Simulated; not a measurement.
## KCeS2: parallel and opposed starts: cost of one run

PBE with U = 6 eV on Ce f; plane-wave spin-polarised DFT, collinear, default PAW files, self-consistent single point. The cell holds 8 atoms.

The cell is doubled to 8 atoms to hold this order.

File input.yaml:

```yaml
crystal:
  lattice:
    - [2.1179186841, 1.2227809224, 7.3250765712]
    - [-2.1179186841, 1.2227809224, 7.3250765712]
    - [0.0, -4.8911236896, 14.6501531424]
  atoms:
    - { symbol: K, position: [0.5, 0.5, 0.25] }
    - { symbol: K, position: [0.5, 0.5, 0.75] }
    - { symbol: Ce, position: [0.0, 0.0, 0.0], spin: 1.0 }
    - { symbol: Ce, position: [0.0, 0.0, 0.5], spin: -1.0 }
    - { symbol: S, position: [0.26388192, 0.26388192, 0.13194096] }
    - { symbol: S, position: [0.26388192, 0.26388192, 0.63194096] }
    - { symbol: S, position: [0.73611808, 0.73611808, 0.36805904] }
    - { symbol: S, position: [0.73611808, 0.73611808, 0.86805904] }
magnetization:
  spin_polarized: true
kpoints:
  mp_grid: { grid: [6, 6, 3] }
hamiltonian:
  xc: pbe
  hubbard: { sites: [{ species: Ce, l: f, u_eff: 6.0 }] }
scf:
  occupations: { method: fermi_dirac, width: 0.02 }
  lower_state_search: "off"
checkpoint:
  write: ground.run
  compress: false
  write_wavefunctions: false
  write_every: 100000
```

The run is started by

```sh
$ dft run input.yaml --threads 2 --pin off --max-ram 5120MiB --backend cpu --events-out ev --progress --plain --runs-dir out
```

The cutoff in use is 420 eV. For reference, a run of the same kind (4 atoms, 32 k-points, 21 bands, 2,209 plane waves and two spins; 19 SCF cycles) took 21 s and 0.52 GiB on the same hardware.

In doubt: a part-filled 4f shell, where there is one, can sit in one of many states, so energies may not be the lowest and differences between runs may mislead.

**Question.** How long does this run take on 2 threads of Arm Neoverse V1, shared host, and how much memory does it need?

A cutoff of 420 eV is a sphere of radius 10.5 Å⁻¹, so a cell of 228 Å³ holds about V·G³/6π² = 4,449 plane waves. Symmetry cuts the 6×6×3 mesh from 108 to 34 points. The run has 34 k-points, 42 bands, 4,443 plane waves and two spins. Taking the work of a cycle as k-points × spins × bands × plane waves, that is 4.3 times the reference, or 91 s at the reference's 19 cycles. The run needed 21 SCF cycles, which makes it about 1.7 min. One copy of the wavefunctions takes 0.19 GiB at 16 bytes a coefficient, against 0.044 GiB in the reference; grids, projectors and work arrays come on top. Measured: about 48 s, with a peak of 0.99 GiB. The run was quicker than this simple count says.

[Logs and program files are shortened in this print: banners, set-up blocks, solver, clock and traceback lines can be left out without a mark of their own.]

[Logs are printed without paths, hosts, clocks, repeated set-up lines and the standing remarks that a program may print on its own settings, such as how far it seeks lower states.]

[Hosts, paths, dates, database ids (printed as entryN), source tags and the programs' standing remarks are cut or masked in the printed files.]

[Where a cell is said to come from a database of computed structures, the database is the Materials Project.]
